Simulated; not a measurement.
## LiTiO2 (I4_1/amd) as a reference phase

Wanted: LiTiO2 (I4_1/amd) at rest, in the settings of the defect cells.

Main program and level: unnamed code; plane-wave PAW DFT, PBEsol; relaxation of a reference phase for chemical potentials; PAW set soft_1.

**1. Set-up**

The structure is tetragonal, space group I4_1/amd (No. 141). Conventional cell: a = 4.046 Å, b = 4.046 Å, c = 8.415 Å, α = 90.00°, β = 90.00°, γ = 90.00°. Li has 6 O at 2.02 to 2.11 Å nearest. Nearest to Ti lie 6 O at 2.02 to 2.10 Å. Nearest to O lie 3 Li at 2.02 to 2.11 Å and 3 Ti at 2.02 to 2.10 Å. Farther neighbours and most contacts between anions are not listed.

**2. Reference phase**

Lattice and positions are set free, within the symmetry that the program keeps.

pbesol/input.yaml

```yaml
crystal:
  lattice:
    - [-2.0230372, 2.0230372, 4.2076818]
    - [2.0230372, -2.0230372, 4.2076818]
    - [2.0230372, 2.0230372, -4.2076818]
  atoms:
    - { symbol: Li, position: [0.5, 0.5, 0.0] }
    - { symbol: Li, position: [0.25, 0.75, 0.5] }
    - { symbol: Ti, position: [0.0, 0.0, 0.0] }
    - { symbol: Ti, position: [0.75, 0.25, 0.5] }
    - { symbol: O, position: [0.24982148, 0.24982148, 0.0] }
    - { symbol: O, position: [0.50017852, 0.00017852, 0.5] }
    - { symbol: O, position: [0.99982148, 0.49982148, 0.5] }
    - { symbol: O, position: [0.75017852, 0.75017852, 0.0] }
basis:
  ecutwfc: 420
  xc_grid: 2
hamiltonian:
  xc: pbesol
  pseudopotentials: { kind: paw, paw: { folder: soft_1 }, xc_functional: pbe }
kpoints:
  mp_grid: { grid: [13, 13, 13] }
scf:
  occupations: { method: fermi_dirac, width: 0.05 }
  max_iter: 150
output:
  forces: true
  stress: true
relax:
  f_tol: 0.01
  max_steps: 60
  cell: {}
checkpoint:
  write: "../pbesol.run"
  compress: false
  write_wavefunctions: false
  write_every: 100000
```

The run is started by

```bash
> dft run input.yaml --threads 4 --pin off --max-ram 7536MiB --backend cpu --events-out ev --progress --plain --runs-dir out
```

Numbers of over 12 decimals in the logs are rounded to 6 here.

Output:

```text
[... repeated set-up lines and file paths are left out, and long positions are rounded to six places ...]
Engine: dft, aarch64-unknown-linux-gnu
Pseudopotentials: kind: paw
Pseudopotential: Li, paw, valence charge 3, recommended cutoff 420 eV (normal), soft_1/Li.paw
Pseudopotential: Ti, paw, valence charge 12, recommended cutoff 420 eV (normal), soft_1/Ti.paw
Pseudopotential: O, paw, valence charge 6, recommended cutoff 420 eV (normal), soft_1/O.paw
Functional definition: PBEsol
  exchange = pbesol_x
  correlation = pbesol_c
Crystal: 8 atoms, lattice volume = 68.883 Å³
Basis set: ecut = 420 eV, 1363 PW (Γ), exchange–correlation on 72×72×72 points (8 copies of the dense FFT grid, shifted against one another)
Bands: 35, of which v1, the nominal top of the filled ones, is band 27 counted from 1 (26 counted from 0)
Symmetry: 16 space group operations
Space group: I41/amd (ITA 141), of the structure as read, at distance tolerance 4.1e-5 Å
k-points: 196 of 2197
Non-local potential: Li, projectors of the file, l = 0: 3, l = 1: 2, l = 2: 1
Non-local potential: Ti, projectors of the file, l = 0: 3, l = 1: 2, l = 2: 3, l = 3: 1
Non-local potential: O, projectors of the file, l = 0: 2, l = 1: 2, l = 2: 1
PAW form: soft (Blöchl's): semilocal exchange-correlation on the pseudo side does not see the compensation charge
PAW frozen core: Ti, regenerated for the run's functional, and the local potential with it (the file was generated under x = pbe(κ = 0.804, μ = 0.219515), c = pbe(β = 0.066725))
PAW frozen core: O, regenerated for the run's functional, and the local potential with it (the file was generated under x = pbe(κ = 0.804, μ = 0.219515), c = pbe(β = 0.066725))
PAW one-centre angular grid: Li, 110 points (default); XC on 64 Gauss nodes
PAW one-centre angular grid: Ti, 590 points (default); XC on 64 Gauss nodes
PAW one-centre angular grid: O, 110 points (default); XC on 64 Gauss nodes
Initial density: superposition of atomic densities (chi_scale 0.1, normalization cell, long waves kept (reshape's long-wave potential 0.00 eV rms))
Initial wavefunctions: pseudopotential atomic-orbital guess
Functional: x = pbesol(κ = 0.804, μ = 0.123457), c = pbesol(β = 0.046)
SCF iter   1: F=—  HF=-7609.161920 eV  |F-HF|=—  |Δ(HF+E_count)|=         —  Δρ=7.28e-2  dr2=3.30e0  ethr=3.10e-3  ⟨swp⟩=5.9  Hψ=24165  notcnv=0
preconditioner: auto → Kerker (q_TF=auto, 2.620 Å⁻¹)  [metal: Δε(μ)=0.002 eV  Ē_g=9.729 eV  σ=0.050 eV  W_gap=0.01  n_scr=14 (ndim 8)  ℏωp=26.1 eV  f_vac=0.000  D(μ)=2.27/eV (n_scr^D=14)]
SCF iter   2: F=—  HF=-7608.908366 eV  |F-HF|=—  |Δ(HF+E_count)|=   2.54e-1  Δρ=3.51e-2  dr2=8.71e-1  ethr=3.10e-3  ⟨swp⟩=2.0  Hψ=10019  notcnv=0  defer=127
SCF iter   3: F=—  HF=-7608.865480 eV  |F-HF|=—  |Δ(HF+E_count)|=   4.29e-2  Δρ=6.91e-3  dr2=5.06e-2  ethr=1.61e-3  ⟨swp⟩=2.0  Hψ=10143  notcnv=0  defer=127
SCF iter   4: F=—  HF=-7608.859667 eV  |F-HF|=—  |Δ(HF+E_count)|=   5.81e-3  Δρ=1.63e-3  dr2=3.85e-3  ethr=9.37e-5  ⟨swp⟩=2.1  Hψ=10126  notcnv=0  defer=185
SCF iter   5: F=—  HF=-7608.858886 eV  |F-HF|=—  |Δ(HF+E_count)|=   7.81e-4  Δρ=6.51e-4  dr2=4.42e-4  ethr=7.13e-6  ⟨swp⟩=2.0  Hψ=9154  notcnv=0  defer=185
SCF iter   6: F=—  HF=-7608.858777 eV  |F-HF|=—  |Δ(HF+E_count)|=   1.09e-4  Δρ=2.13e-4  dr2=3.16e-5  ethr=8.18e-7  ⟨swp⟩=3.0  Hψ=12851  notcnv=0  defer=185
SCF iter   7: F=—  HF=-7608.858773 eV  |F-HF|=—  |Δ(HF+E_count)|=   4.15e-6  Δρ=5.78e-5  dr2=1.33e-6  ethr=5.85e-8  ⟨swp⟩=2.0  Hψ=11697  notcnv=0  defer=185
SCF iter   8: F=-7608.858773 eV  HF=-7608.858773 eV  |F-HF|=5.72e-9  |Δ(HF+E_count)|=   2.35e-7  Δρ=1.07e-5  dr2=6.60e-8  ethr=1.85e-10  ⟨swp⟩=3.0  Hψ=24998  notcnv=0
SCF 1 converged in 8 iterations: F = -7608.858773 eV  dr2 = 6.60e-8
  greatest PAW one-centre occupation: 1.000 electrons in one spin orbital (limit 2), on the Li atom at site 1 (counted from 0), in its partial waves of l = 0
relax step   1: F+E_penalty+E_count = -7608.85877286 eV  Δ(F+E_penalty+E_count) = +0.000e0 eV  max|allowed force component| = 1.013e-1 eV/Å  Δτ_max = 0.0000 Å  P = -3.294 GPa  Ω = 68.883 Å³  (8 SCF iters, dr2 threshold 1.00e-7 eV, accepted)
[... the SCF cycles and remarks between the steps are left out from here to the last step ...]
relax step   2: F+E_penalty+E_count = -7608.87041617 eV  Δ(F+E_penalty+E_count) = -1.164e-2 eV  max|allowed force component| = 2.458e-2 eV/Å  Δτ_max = 0.0017 Å  P = -1.236 GPa  Ω = 68.226 Å³  energy of the carried Pulay correction = +1.910e-3 eV  (6 SCF iters, dr2 threshold 8.00e-7 eV, accepted)
relax step   3: F+E_penalty+E_count = -7608.87317777 eV  Δ(F+E_penalty+E_count) = -2.762e-3 eV  max|allowed force component| = 8.178e-3 eV/Å  Δτ_max = 0.0003 Å  P = +0.020 GPa  Ω = 67.816 Å³  energy of the carried Pulay correction = +3.113e-3 eV  (6 SCF iters, dr2 threshold 8.00e-7 eV, accepted)
relax step   4: F+E_penalty+E_count = -7608.87032317 eV  Δ(F+E_penalty+E_count) = +2.855e-3 eV  max|allowed force component| = 7.945e-3 eV/Å  Δτ_max = 0.0000 Å  P = -0.058 GPa  Ω = 67.816 Å³  stress off target by 8.76e-2 GPa  SCF on the basis re-selected at this cell (its energy is not comparable with the rows above)  (6 SCF iters)
relax step   5: F+E_penalty+E_count = -7608.87044412 eV  Δ(F+E_penalty+E_count) = -1.210e-4 eV  max|allowed force component| = 2.692e-3 eV/Å  Δτ_max = 0.0007 Å  P = +0.003 GPa  Ω = 67.783 Å³  energy of the carried Pulay correction = +9.792e-5 eV  (6 SCF iters, dr2 threshold 1.92e-8 eV, accepted)
iter 1 solved again at ethr=3.06e-8 eV; its pass at ethr=3.10e-3 eV (dr2=1.65e-5 eV) is discarded
SCF iter   1: F=—  HF=-7608.870363 eV  |F-HF|=—  |Δ(HF+E_count)|=         —  Δρ=4.32e-6  dr2=2.80e-9  ethr=3.06e-8  ⟨swp⟩=3.0  Hψ=41534  notcnv=0
SCF iter   2: F=—  HF=-7608.870363 eV  |F-HF|=—  |Δ(HF+E_count)|=   3.72e-7  Δρ=1.65e-6  dr2=5.15e-10  ethr=5.19e-12  ⟨swp⟩=3.1  Hψ=14440  notcnv=0
SCF iter   3: F=—  HF=-7608.870363 eV  |F-HF|=—  |Δ(HF+E_count)|=  1.71e-10  Δρ=9.60e-7  dr2=1.76e-10  ethr=1.00e-12  ⟨swp⟩=1.0  Hψ=6863  notcnv=0
iter 4 did not close the SCF: its close was put off for the readings that it lacked (scf_convergence_deferred on its scf_iter line)
SCF iter   4: F=-7608.870363 eV  HF=-7608.870363 eV  |F-HF|=9.09e-13  |Δ(HF+E_count)|=  9.00e-11  Δρ=4.90e-8  dr2=1.06e-12  ethr=1.00e-12  ⟨swp⟩=1.0  Hψ=6860  notcnv=0
iter 5 did not close the SCF: its close was put off for the readings that it lacked (scf_convergence_deferred on its scf_iter line)
SCF iter   5: F=-7608.870363 eV  HF=-7608.870363 eV  |F-HF|=9.09e-13  |Δ(HF+E_count)|=    0.00e0  Δρ=1.47e-8  dr2=1.72e-13  ethr=1.00e-12  ⟨swp⟩=1.0  Hψ=6860  notcnv=0
iter 6 did not close the SCF: its close was put off for the readings that it lacked (scf_convergence_deferred on its scf_iter line)
SCF iter   6: F=-7608.870363 eV  HF=-7608.870363 eV  |F-HF|=1.82e-12  |Δ(HF+E_count)|=  9.09e-13  Δρ=5.52e-9  dr2=1.18e-14  ethr=1.00e-12  ⟨swp⟩=1.0  Hψ=6860  notcnv=0
iter 7 did not close the SCF: its close was put off for the readings that it lacked (scf_convergence_deferred on its scf_iter line)
SCF iter   7: F=-7608.870363 eV  HF=-7608.870363 eV  |F-HF|=9.09e-13  |Δ(HF+E_count)|=  2.73e-12  Δρ=2.31e-9  dr2=3.63e-15  ethr=1.00e-12  ⟨swp⟩=1.0  Hψ=6860  notcnv=0
SCF iter   8: F=-7608.870363 eV  HF=-7608.870363 eV  |F-HF|=1.82e-12  |Δ(HF+E_count)|=  9.09e-13  Δρ=5.08e-10  dr2=1.40e-16  ethr=1.00e-12  ⟨swp⟩=1.5  Hψ=14640  notcnv=0
SCF 6 converged in 8 iterations: F = -7608.870363 eV  dr2 = 1.40e-16
relax step   6: F+E_penalty+E_count = -7608.87036291 eV  Δ(F+E_penalty+E_count) = +8.121e-5 eV  max|allowed force component| = 2.685e-3 eV/Å  Δτ_max = 0.0000 Å  P = +0.001 GPa  Ω = 67.783 Å³  stress off target by 1.35e-2 GPa  SCF on the basis re-selected at this cell (its energy is not comparable with the rows above)  (8 SCF iters)
basis re-selected at this cell: Δ(F+E_penalty+E_count) = +8.121e-5 eV, ΔP = -0.001 GPa vs the last step (what re-selecting the basis moved, of the pressure what is left beyond the Pulay correction that the steps carried, after the strain that the cell walked [...]
SCF converged after 8 iterations
Free energy (F): -7608.870363 eV
Harris-Foulkes:  -7608.870363 eV  (|F-HF|=1.82e-12)
Internal energy: -7608.851357 eV  (E = F + TS)
E sigma→0 (E₀):  -7608.860860 eV
Entropy (-TS):   -0.019006 eV (-2.376 meV/atom)
Fermi energy:    12.641265 eV
--- Per-component energies (eV) ---
  E_band       = -439.001387
  E_kinetic    = 1275.117405
  E_local      = -3073.710407  (includes V_loc(G=0)·N_el)
  E_nonlocal   = 294.693748
  E_hartree    = 1149.207082
  E_xc         = -536.490437
  E_vxc        = -683.382156  (∫ρ·V_xc dr)
  E_paw        = -2706.133696  (= ΣΔE_a)
  E_vpaw       = -550.137649  (= ΣTr[D̂ρ^β])
  E_aug_tail   = 0.003508  (compensation charges beyond the density's cutoff)
  E_ewald      = -4011.958480
  E_core_change = 0.419921  (= ΣΔE_core)
  E_smearing   = -0.019006  (= −TS)
  E_closure    = 0.000000  (closes the sum)
  Σ components = -7608.870363   (vs F -7608.870363, Δ=0.00e0)
--- Forces (eV/Å), atoms counted from 1 ---
  atom   1  Li    -0.00000000     0.00000000     0.00000000
  atom   2  Li    -0.00000000     0.00000000     0.00000000
  atom   3  Ti    -0.00000000    -0.00000000     0.00000000
  atom   4  Ti     0.00000000    -0.00000000     0.00000000
  atom   5  O      0.00000000     0.00000000     0.00268466
  atom   6  O      0.00000000     0.00000000    -0.00268466
  atom   7  O      0.00000000     0.00000000     0.00268466
  atom   8  O      0.00000000     0.00000000    -0.00268466
  max |Σ_I F_I| component: 4.34e-19 eV/Å
--- Stress (GPa, compression-positive) ---
        0.008987       0.000000       0.000000
        0.000000       0.008987      -0.000000
       -0.000000      -0.000000      -0.013498
  P = ⅓ Tr σ = 0.0015 GPa (0.015 kbar)
--- Relaxed structure (4 steps of the walk, 4 accepted, 2 SCFs on fresh bases) ---
  F+E_penalty+E_count = -7608.87036291 eV   max|allowed force component| = 2.685e-3 eV/Å   (the final SCF, on the basis selected at the relaxed cell)
  cell:  # Å, volume = 67.7827 Å³
    - [-2.013052, 2.013052, 4.181663]
    - [2.013052, -2.013052, 4.181663]
    - [2.013052, 2.013052, -4.181663]
  atoms:
    - { symbol: Li, position: [0.500000, 0.500000, 0] }
    - { symbol: Li, position: [0.250000, 0.75, 0.5] }
    - { symbol: Ti, position: [0, 0, 0] }
    - { symbol: Ti, position: [0.75, 0.250000, 0.5] }
    - { symbol: O, position: [0.249747, 0.249747, 0] }
    - { symbol: O, position: [0.500253, 0.000253, 0.5] }
    - { symbol: O, position: [0.999747, 0.499747, 0.500000] }
    - { symbol: O, position: [0.750253, 0.750253, 0] }
```

The job ended after 37 s (4 threads of Arm Neoverse V2, shared host; peak memory 0.66 GiB).

This run has no spin polarisation, although Ti can carry a moment.

The steps of the relaxation:

```csv
step,energy less that of the first step (eV),largest force component (eV/Å),pressure (GPa),volume (Å³)
1,0.0000,0.1013,-3.29,68.88
2,-0.0116,0.0246,-1.24,68.23
3,-0.0144,0.0082,0.02,67.82
4,-0.0116,0.0079,-0.06,67.82
5,-0.0117,0.0027,0.00,67.78
6*,-0.0116,0.0027,0.00,67.78
```

Relaxation steps marked * repeat the geometry before them on a plane-wave basis chosen anew for their cell, so energy and pressure can jump there. The log counts 2 steps on a newly chosen plane-wave basis, not all of them marked here; energy and pressure can jump at such steps.

The run keeps the 16 symmetry operations that it works with, so distortions that break them were not tested.

```csv
"conventional cell, symmetrised",before,after,change
a (Å),4.046,4.026,-0.5 %
b (Å),4.046,4.026,-0.5 %
c (Å),8.415,8.363,-0.6 %
volume (Å³/atom),8.61,8.47,-1.6 %
```

The relaxed structure:

```xyz
8
Lattice="-2.0131 2.0131 4.1817 2.0131 -2.0131 4.1817 2.0131 2.0131 -4.1817" Properties=species:S:1:pos:R:3 pbc="T T T"
Li    0.0000    0.0000    4.1817
Li    2.0131    0.0000    2.0908
Ti    0.0000    0.0000    0.0000
Ti    0.0000    2.0131    2.0908
O     0.0000    0.0000    2.0887
O     0.0000    2.0131    0.0021
O     0.0000    2.0131    4.1795
O     0.0000    0.0000    6.2746
```

This step gave:

```
energy per atom on the program's zero : -951.1076 eV
```

The relaxation ends with a largest force component of 0.0027 eV/Å and a pressure of 0.00 GPa.

**3. Outcome**

```
formation energy from Li (bcc), Ti (hcp) and O (O2 molecule) : -2.738 eV/atom
volume per atom, start and end                               : 8.61 and 8.47 Å³
cell vectors at the end, lengths                             : 5.059, 5.059, 5.059 Å
```

**Reading.** The cell shrank by 1.6 % in volume. The energy per atom is on the program's own zero and has a meaning only in differences between runs alike.

[Logs are printed without paths, hosts, clocks, repeated set-up lines and the standing remarks that a program may print on its own settings, such as how far it seeks lower states.]

[Elemental Th, Pa, Ac and Ra were run at their measured lattice, without relaxation.]

[Hosts, paths, dates, database ids (printed as entryN), source tags and the programs' standing remarks are cut or masked in the printed files.]
